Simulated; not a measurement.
# Polarisability and absorbance of two-dimensional HfSeS (model structure), part 2 of 2

A sheet has no bulk dielectric constant, so the results for HfSeS (model structure) are given per area. The cell was made here by substitution or stacking, whether or not such a phase is known.

DFT, PBE, plane-wave PAW, default files, scalar-relativistic, independent-particle optical response without local fields.

So far: Starting point; Relaxation.

## Step 3: Ground state and bands

First the ground state: is it a metal or has it a gap?

This step: DFT, PBE, plane-wave PAW, default files, scalar-relativistic, ground state.

Input file input.yaml:

```yaml
crystal:
  lattice:
    - [3.7113221297, 2.9e-09, 0.0]
    - [-5.5669831971, 3.2140992417, 0.0]
    - [0.0, 0.0, 29.7945759563]
  atoms:
    - { symbol: Hf, position: [0.0, 0.0, 0.3148446795] }
    - { symbol: Se, position: [0.0, 0.6666666667, 0.3694699376] }
    - { symbol: S, position: [0.0, 0.3333333333, 0.2681721623] }
  periodic: [true, true, false]
kpoints:
  mp_grid: { grid: [12, 12, 1] }
  band_path:
    path:
      - [0.0, 0.0, 0.0]
      - [0.5, -0.5, 0.0]
      - [0.33333333, 0.0, 0.0]
      - [0.0, 0.0, 0.0]
    npoints: 20
scf:
  occupations: { method: fermi_dirac, width: 0.05 }
  n_extra_bands: 7
hamiltonian:
  xc: pbe
  pseudopotentials: { kind: paw }
output:
  forces: true
  stress: true
  populations: true
  write_bands: true
  write_density: true
  write_potential: true
  elf: true
  volumetric_format: npy
```

Run with:

```bash
dft run input.yaml --threads 4 --pin off --max-ram 8192MiB --backend cpu --events-out ev --progress --plain --runs-dir out
```

Numbers of over 12 decimals in the logs are rounded to 6 here.

Output:

```text
[...]
Crystal: 3 atoms, lattice volume = 355.406 Å³
Basis set: ecut = 420 eV, 6987 PW (Γ), exchange–correlation on 50×90×400 points (8 copies of the dense FFT grid, shifted against one another)
Bands: 31, of which v1, the nominal top of the filled ones, is band 24 counted from 1 (23 counted from 0)
Symmetry: 6 space group operations
[...]
k-points: 19 of 144 (time reversal used)
[...]
SCF iter   1: F=—  HF=-22096.869928 eV  |F-HF|=—  |Δ(HF+E_count)|=         —  Δρ=9.86e-4  dr2=2.65e-2  ethr=1.77e-3  ⟨swp⟩=12.1  Hψ=3748  notcnv=0  defer=6
[...]
SCF iter   8: F=-22096.870256 eV  HF=-22096.870256 eV  |F-HF|=2.84e-8  |Δ(HF+E_count)|=   9.04e-8  Δρ=2.29e-6  dr2=2.12e-8  ethr=2.08e-10  ⟨swp⟩=26.9  Hψ=6296  notcnv=0
SCF 1 converged in 8 iterations: F = -22096.870256 eV  dr2 = 2.12e-8
[...]
NSCF: frozen V_eff on 61 k-points
WARN: The input density's exchange-correlation potential varies sharply where the density is thin. Do not read a vacuum level from v_tot or v_xc, or from such a field of the output density. On a cell that repeats whose density bears no net charge and no dipole along the vacuum's axis use v_es (v_loc + v_h of the components); under efield.dipole_correction with no amplitude use v_es + v_field, which holds any external [...]
SCF converged after 8 iterations
Free energy (F): -22096.870256 eV
[...]
Internal energy: -22096.870245 eV  (E = F + TS)
E sigma→0 (E₀):  -22096.870250 eV
Entropy (-TS):   -0.000011 eV (-0.004 meV/atom)
Fermi energy:    -5.408512 eV
[...]
--- Forces (eV/Å), atoms counted from 1 ---
  atom   1  Hf    -0.00000000     0.00000000     0.00023264
  atom   2  Se     0.00000000     0.00000000    -0.00007797
  atom   3  S     -0.00000000     0.00000000    -0.00015386
  max |Σ_I F_I| component: 8.13e-7 eV/Å
--- 2D stress c σ (N/m, compression-positive) ---
       -0.002783      -0.000000       0.000000
       -0.000000      -0.002783      -0.000000
        0.000000       0.000000       0.000000
  P = ½ c Tr σ = -0.0028 N/m
--- Band table (eV; the first three rows and the last of 19) ---
  k-point 0: bands = [... 20 lower, -8.6396, -6.9727, -5.8013, -5.8013, -4.1751, -4.1751, -3.5574, -1.2485, ... 3 higher]
  k-point 1: bands = [... 20 lower, -8.6064, -6.8280, -6.3549, -6.0207, -4.1469, -3.9135, -3.3611, -1.1520, ... 3 higher]
  k-point 2: bands = [... 20 lower, -8.5277, -7.4321, -6.5733, -6.4111, -4.3140, -3.4150, -3.0030, -1.5078, ... 3 higher]
  k-point 18: bands = [... 20 lower, -9.2806, -8.0111, -7.9119, -7.8179, -3.4738, -2.8864, -2.6086, -0.6328, ... 3 higher]
  the weakly bound empty levels are not read free of the cell's end (no_gap_told)
--- Löwdin populations: 3 sites ---
  site symbol       q [e]
     0     Hf     25.2428
     1     Se     16.2776
     2      S      6.3324
  spilling = 0.003066 (of n_electrons = 48.000000)
```

Elapsed: 14 s, on 4 threads of Arm Neoverse V2, shared host; peak memory 0.92 GiB; 55 s of CPU time.

Numbers from this step:

- free energy: -22096.8703 eV
- Fermi energy: -5.409 eV
- gap by band count: 0.8382 eV
- electrons: 48
- symmetry operations: 6
- gap on the path: 0.8382 eV
- least direct gap on the path: 1.626 eV

There is a gap, 0.84 eV on the path, so no carriers' term is needed.

The electronic bands at the labelled points (eV, zero at the Fermi level; v1 is the highest filled band, c1 the lowest empty one):

```csv
point,v4,v3,v2,v1,c1,c2,c3,c4
Γ,-3.23,-1.56,-0.39,-0.39,1.23,1.23,1.85,4.16
halfway,-3.05,-2.92,-1.31,-1.23,0.83,2.45,2.70,4.06
M,-3.09,-2.96,-1.96,-1.51,0.45,3.10,3.16,5.10
halfway,-3.22,-2.81,-2.44,-2.03,1.27,2.82,3.02,4.59
K,-3.87,-2.60,-2.50,-2.41,1.94,2.52,2.80,4.78
halfway,-3.30,-2.84,-1.95,-1.26,1.47,1.89,3.11,4.07
Γ,-3.23,-1.56,-0.39,-0.39,1.23,1.23,1.85,4.16
```

Electrostatic potential energy in the cb plane at fractional x = 0.000, with atoms of Hf and Se and S within 0.2 Å of it. With pseudopotentials it is smooth inside the atoms' cores, unlike the true potential.

Ten even steps from '0' (-36 eV) to '9' (0 eV), each cell a mean:
```
99999999999999999999850000168999999999999999
99999999999999999999873000478999999999999999
99999999999999999999986545777789999999999999
99999999999999999999998877743358999999999999
99999999999999999999999988535536999999999999
99999999999999999999999998446645899999999999
99999999999999999999999988535536999999999999
99999999999999999999999888753458999999999999
99999999999999999987678888887889999999999999
99999999999999999962015889999999999999999999
99999999999999999830002789999999999999999999
99999999999999999830001789999999999999999999
99999999999999999961004788999999999999999999
99999999999999999987567667889999999999999999
99999999999999999999875212579999999999999999
99999999999999999999861000268999999999999999
99999999999999999999750000058999999999999999
```
Atoms in or near the plane, at fractional coordinates: Hf at (0.31, 0.00), Se at (0.37, 0.67), S at (0.27, 0.33).

Valence density in the cb plane at fractional x = 0.000, with atoms of Hf and Se and S within 0.2 Å of it. It is the smooth field of the valence electrons, not physical close to the nuclei.

Ten steps, logarithmic in the rise over the least value, from '0' (0 e/Å³) to '9' (31 e/Å³), each cell a mean:
```
00000000000000000158985100000000000000000000
00000000000000000025653110000000000000000000
00000000000000000001221121100000000000000000
00000000000000000000012234210000000000000000
00000000000000000000012588521000000000000000
00000000000000000000012699621000000000000000
00000000000000000000012477421000000000000000
00000000000000000100011233210000000000000000
00000000000000112211001111100000000000000000
00000000000000123321100000000000000000000000
00000000000001232232100000000000000000000000
00000000000001231232100000000000000000000000
00000000000000233321100000000000000000000000
00000000000000122221110000000000000000000000
00000000000000001123431000000000000000000000
00000000000000000147874100000000000000000000
00000000000000000158995200000000000000000000
```
Atoms in or near the plane, at fractional coordinates: Hf at (0.31, 0.00), Se at (0.37, 0.67), S at (0.27, 0.33).

## Step 4: Spectrum

With the density converged, the vertical transitions are summed over the zone.

This step: DFT, PBE, plane-wave PAW, default files, scalar-relativistic, independent-particle optical response without local fields.

input.yaml, the sections that differ from step 3:

```yaml
kpoints:
  mp_grid: { grid: [12, 12, 1] }
scf:
  occupations: { method: fixed }
output:
  optics:
    e_range: [0, 15]
    de: 0.05
    sigma: 0.1
    nscf_kmesh: { grid: [30, 30, 1] }
    bands: { spectra_wanted_up_to: 15 }
# crystal, hamiltonian: as in step 3
```

Output:

```text
[...]
Crystal: 3 atoms, lattice volume = 355.406 Å³
Basis set: ecut = 420 eV, 6987 PW (Γ)
Bands: 29, of which v1, the nominal top of the filled ones, is band 24 counted from 1 (23 counted from 0)
Symmetry: 6 space group operations
[...]
k-points: 19 of 144 (time reversal used)
[...]
SCF iter   1: F=—  HF=-22096.869586 eV  |F-HF|=—  |Δ(HF+E_count)|=         —  Δρ=9.55e-4  dr2=2.46e-2  ethr=1.77e-3  ⟨swp⟩=6.8  Hψ=2484  notcnv=0  defer=52
[...]
SCF iter  12: F=-22096.870298 eV  HF=-22096.870298 eV  |F-HF|=2.11e-10  |Δ(HF+E_count)|=  4.37e-11  Δρ=2.23e-8  dr2=5.75e-12  ethr=1.00e-12  ⟨swp⟩=2.4  Hψ=1620  notcnv=0
SCF 1 converged in 12 iterations: F = -22096.870298 eV  dr2 = 5.75e-12
[...]
output.optics: what the bands over the 84 summed would add to eps1, eps2 and the energy-loss function is held between a lower and an upper bound (6 Lanczos steps). eps1, eps2 and their loss function (loss_summed_bands) are given on every row as the summed bands alone make them. Along an axis, on a row where the two bounds hold the loss function to about 1 % of the greater of itself and 0.5 % of |1/eps|, its cell (loss_completed) is given, with the completed eps1 and eps2 that it is formed of (a cell that is left empty reads nan in the table and null in the record). The two bounds hold it so along every axis on all 301 rows up to 15.000 eV. [rest of the remark cut]
SCF converged after 12 iterations
Free energy (F): -22096.870298 eV
[...]
Internal energy: -22096.870298 eV  (E = F + TS)
E sigma→0 (E₀):  -22096.870298 eV
Fermi energy:    -5.801282 eV
[...]
--- Band table (eV; the first three rows and the last of 19) ---
  k-point 0: bands = [... 20 lower, -8.6396, -6.9728, -5.8013, -5.8013, -4.1751, -4.1751, -3.5574, -1.2474, ... 1 higher]
  k-point 1: bands = [... 20 lower, -8.6064, -6.8280, -6.3549, -6.0207, -4.1469, -3.9135, -3.3610, -1.1518, ... 1 higher]
  k-point 2: bands = [... 20 lower, -8.5277, -7.4321, -6.5733, -6.4111, -4.3140, -3.4150, -3.0030, -1.5076, ... 1 higher]
  k-point 18: bands = [... 20 lower, -9.2806, -8.0111, -7.9119, -7.8179, -3.4738, -2.8864, -2.6086, -0.6328, ... 1 higher]
```

Run time: 3.4 min. Hardware: 4 threads; peak memory 3.1 GiB.

Numbers from this step:

| Property | Result |
| --- | --- |
| static polarisability along x | 5.692 Å |
| onset (0.5 % absorbance, or the direct gap if higher) | 1.626 eV |
| strongest absorbance peak | 2.132 eV |
| peak absorbance | 21.46 % |
| least direct gap on the mesh | 1.626 eV |
| bands summed | 84 |
| spectra valid up to | 21.08 eV |
| program's estimate of the k-sum error in Im epsilon | 0.86 % |
| electrons in the f-sum | 22.45 |

The absorbance of the free sheet, E ∥ x or y has structure finer than the step of the table below, so its rows give means over 0.5 eV, whole bins alone (the curve runs from 0 to 15 eV). Peaks (eV: height): 2.15: 21.3, 5.10: 17.0, 6.15: 17.9, 6.60: 15.7, 12.05: 8.56.

Table of absorbance of the free sheet, E ∥ x or y by photon energy; means over each step:

```csv
photon energy (eV),"absorbance of the free sheet, E ∥ x or y (%)"
1.0,0
1.5,0.954
2.0,13.6
2.5,9.51
3.0,3.88
3.5,3.16
4.0,4.57
4.5,7.28
5.0,12.6
5.5,13.3
6.0,15.5
6.5,14.2
7.0,12.9
7.5,10.1
8.0,10.5
8.5,9.74
9.0,9.51
9.5,10.1
10.0,8.56
10.5,7.09
11.0,5.68
11.5,7.53
12.0,7.56
12.5,7.69
13.0,6.84
13.5,6.49
14.0,6.17
14.5,4.77
```

The Im polarisability per area, E ∥ x or y has structure finer than the step of the table below, so its rows give means over 0.5 eV, whole bins alone (the curve runs from 0 to 15 eV). Peaks (eV: height): 2.10: 20.4, 5.10: 6.39.

Table of Im polarisability per area, E ∥ x or y by photon energy; means over each step:

```csv
photon energy (eV),"Im polarisability per area, E ∥ x or y (Å)"
1.0,0
1.5,0.925
2.0,12.7
2.5,6.89
3.0,2.14
3.5,1.46
4.0,1.88
4.5,2.75
5.0,4.60
5.5,4.41
6.0,4.86
6.5,4.02
7.0,3.35
7.5,2.36
8.0,2.30
8.5,2.00
9.0,1.84
9.5,1.86
10.0,1.48
10.5,1.15
11.0,0.861
11.5,1.11
12.0,1.07
12.5,1.05
13.0,0.889
13.5,0.811
14.0,0.741
14.5,0.543
```

Re polarisability per area, E ∥ x or y against photon energy:

photon energy (eV), Re polarisability per area, E ∥ x or y (Å) and a bar from the least value:
```
      0.0        5.7 ###############
      0.5        5.9 ###############
      1.0        6.7 ################
      1.5        9.8 #####################
      2.0       15.2 ##############################
      2.5       -3.5 
      3.0       -0.6 #####
      3.5        1.6 ########
      4.0        2.4 #########
      4.5        2.7 ##########
      5.0        4.3 #############
      5.5        1.2 #######
      6.0        1.0 #######
      6.5       -0.3 #####
      7.0       -1.0 ####
      7.5       -1.0 ####
      8.0       -0.8 ####
      8.5       -1.1 ####
      9.0       -0.9 ####
      9.5       -1.2 ####
     10.0       -1.3 ###
     10.5       -1.1 ####
     11.0       -0.9 ####
     11.5       -0.6 #####
     12.0       -0.6 #####
     12.5       -0.8 ####
     13.0       -0.9 ####
     13.5       -1.0 ####
     14.0       -0.9 ####
     14.5       -0.8 ####
     15.0       -0.7 ####
```

## Step 5: Static response with local fields

Perturbation theory gives the static response with local fields and the functional's kernel, and it needs no empty bands.

This step: DFT, PBE, plane-wave PAW, default files, scalar-relativistic, static field response by perturbation theory with local fields.

input.yaml: that of step 4 with these lines changed.

```diff
@@ -17,8 +17,2 @@
   pseudopotentials: { kind: paw }
-output:
-  optics:
-    e_range: [0, 15]
-    de: 0.05
-    sigma: 0.1
-    nscf_kmesh: { grid: [30, 30, 1] }
-    bands: { spectra_wanted_up_to: 15 }
+dielectric: {}
```

Output:

```text
[...]
Crystal: 3 atoms, lattice volume = 355.406 Å³
Basis set: ecut = 420 eV, 6987 PW (Γ), exchange–correlation on 50×150×400 points (8 copies of the dense FFT grid, shifted against one another)
Bands: 29, of which v1, the nominal top of the filled ones, is band 24 counted from 1 (23 counted from 0)
Symmetry: 6 space group operations
k-points: 43 of 144 (irreducible under 2 space group operations, time reversal used)
[...]
SCF iter   1: F=—  HF=-22096.869678 eV  |F-HF|=—  |Δ(HF+E_count)|=         —  Δρ=9.57e-4  dr2=2.47e-2  ethr=1.77e-3  ⟨swp⟩=6.8  Hψ=5660  notcnv=0  defer=117
[...]
SCF iter  11: F=-22096.870255 eV  HF=-22096.870255 eV  |F-HF|=4.73e-11  |Δ(HF+E_count)|=   1.22e-9  Δρ=5.62e-8  dr2=8.91e-11  ethr=1.00e-12  ⟨swp⟩=3.0  Hψ=3216  notcnv=0
SCF 1 converged in 11 iterations: F = -22096.870255 eV  dr2 = 8.91e-11
[...]
DFPT response loops at Γ: preconditioner auto → none (the input reference at scf.mixing.eps_inf says where Resta's filter doesn't serve); β = 0.50; Broyden in place of MSR1
── the response to a field inside a basis, on 14×12×1 k-points: an SCF that follows is theirs, and a resumed run solves both again ──
Bands: 25, of which v1, the nominal top of the filled ones, is band 24 counted from 1 (23 counted from 0)
k-points: 84 of 168 (irreducible under 1 space group operation, time reversal used)
[...]
Eigensolver: Dense (84 Hₖ)
SCF iter   1: F=—  HF=-22096.861134 eV  |F-HF|=—  |Δ(HF+E_count)|=         —  Δρ=6.97e-5  dr2=3.87e-6  ethr=1.00e-1
[...]
SCF iter   5: F=-22096.861138 eV  HF=-22096.861138 eV  |F-HF|=1.90e-8  |Δ(HF+E_count)|=   3.17e-8  Δρ=1.49e-6  dr2=2.61e-8  ethr=9.72e-10
SCF 1 converged in 5 iterations: F = -22096.861138 eV  dr2 = 2.61e-8
[...]
SCF converged after 11 iterations
Free energy (F): -22096.870255 eV
[...]
Internal energy: -22096.870255 eV  (E = F + TS)
E sigma→0 (E₀):  -22096.870255 eV
Fermi energy:    -5.801375 eV
[...]
--- Band table (eV; the first three rows and the last of 43) ---
  k-point 0: bands = [... 20 lower, -8.6397, -6.9729, -5.8014, -5.8014, -4.1752, -4.1752, -3.5575, -1.2489, ... 1 higher]
  k-point 1: bands = [... 20 lower, -8.6065, -6.8281, -6.3550, -6.0208, -4.1470, -3.9136, -3.3612, -1.1522, ... 1 higher]
  k-point 2: bands = [... 20 lower, -8.5278, -7.4322, -6.5734, -6.4112, -4.3141, -3.4151, -3.0031, -1.5079, ... 1 higher]
  k-point 42: bands = [... 20 lower, -8.8206, -8.2140, -8.0134, -7.2948, -3.6783, -3.1654, -2.2997, -1.1132, ... 1 higher]
--- Dielectric response (ions clamped): 3 representative field directions + reference, inside a basis on a mesh of 168 k-points (Σ response iterations 18) ---
  ε∞ (high-frequency dielectric tensor):
        3.260829    -0.000000     0.000000
       -0.000000     3.260829     0.000000
        0.000000     0.000000     1.165627
  α∞ (the layer's polarisability for a field applied outside it; Å, Gaussian; ε∞ is over the cell's 29.795 Å):
        5.360373    -0.000000     0.000000
       -0.000000     5.360373     0.000000
        0.000000     0.000000     0.392697
  Born effective charges Z* (e; rows j = field, columns β = displacement):
    site 0:
         6.95615   -0.00000    0.00000
        -0.00000    6.95615    0.00000
        -0.00000    0.00000    0.35775
    site 1:
        -3.35061    0.00000   -0.00000
         0.00000   -3.35061   -0.00000
         0.00000   -0.00000   -0.14642
    site 2:
        -3.60554    0.00000   -0.00000
         0.00000   -3.60554   -0.00000
         0.00000    0.00000   -0.21133
  Z* charge neutrality: 8.092e-4 e pre-enforcement
  solved inside a basis spanned on kpoints, on 14×12×1 k-points, its susceptibility summed on 16×12×1: ε∞ is read to err by 1.1e-2, Z* by 2.7e-2 e (field_mesh: kpoints solves on kpoints); Z* is corrected for what the basis lacks
```

Run time: 2.1 min. Hardware: 4 threads; peak memory 2.5 GiB.

Numbers from this step:

* static polarisability along x: 5.360 Å

Polarisability per area with local fields (Å):

```
5.36 0.00 0.00
0.00 5.36 0.00
0.00 0.00 0.39
```

Diagonal elements. Born, by row:

```csv
atom,Z*xx (e),Z*yy (e),Z*zz (e)
Hf1,6.956,6.956,0.358
Se2,-3.351,-3.351,-0.146
S3,-3.606,-3.606,-0.211
```

The principal values of the polarisability per area with local fields are 0.39, 5.36 and 5.36 Å.

## Step 6: Outcome

```yaml
gap_on_the_path: 0.838 eV
least_direct_gap_on_the_path: 1.63 eV
static_polarisability_along_x: 5.69 Å
onset_0p5_absorbance_or_the_direct_gap_if_higher: 1.63 eV
strongest_absorbance_peak: 2.13 eV
peak_absorbance: 21.5 %
static_polarisability_along_x_static_response_with_local_fields: 5.36 Å
```

What this shows: At this level (PBE, independent particles) the HfSeS sheet has a static in-plane polarisability of 5.69 Å (5.36 Å with local fields) and absorbs 16.9 % of green light at normal incidence. The gap is indirect (0.84 eV), so absorption without phonons can begin only at the direct gap of 1.63 eV. Lines 0.1 eV wide carry a tail of absorption under the direct gap, past the threshold already at 1.55 eV. In the base run the highest peak of the absorbance is 21.5 % of normally incident light, at 2.13 eV (E ∥ x, up to 15 eV). With local fields and the functional's kernel the static response is 5.36 against 5.69 for independent particles (-6 %). In the base spectrum excitons and phonon-assisted transitions are missing, and so are local fields; PBE gaps are as a rule too small, which pulls the onset down and the polarisability up. In the base run ε includes the program's bounded estimate of what the bands above those summed add. Spin-orbit coupling is left out although heavy atoms are present. In the base run the cell is 29.8 Å high, and the in-plane polarisability is (ε − 1) times that height over 4π; a run in another cell uses its own height. Besides steps told in other documents, this task had 1 step that ran out of time; those not told in a step above aren't shown.

[Logs are printed without paths, hosts, clocks, repeated set-up lines and the standing remarks that a program may print on its own settings, such as how far it seeks lower states.]

[Hosts, paths, dates, database ids (printed as entryN), source tags and the programs' standing remarks are cut or masked in the printed files.]
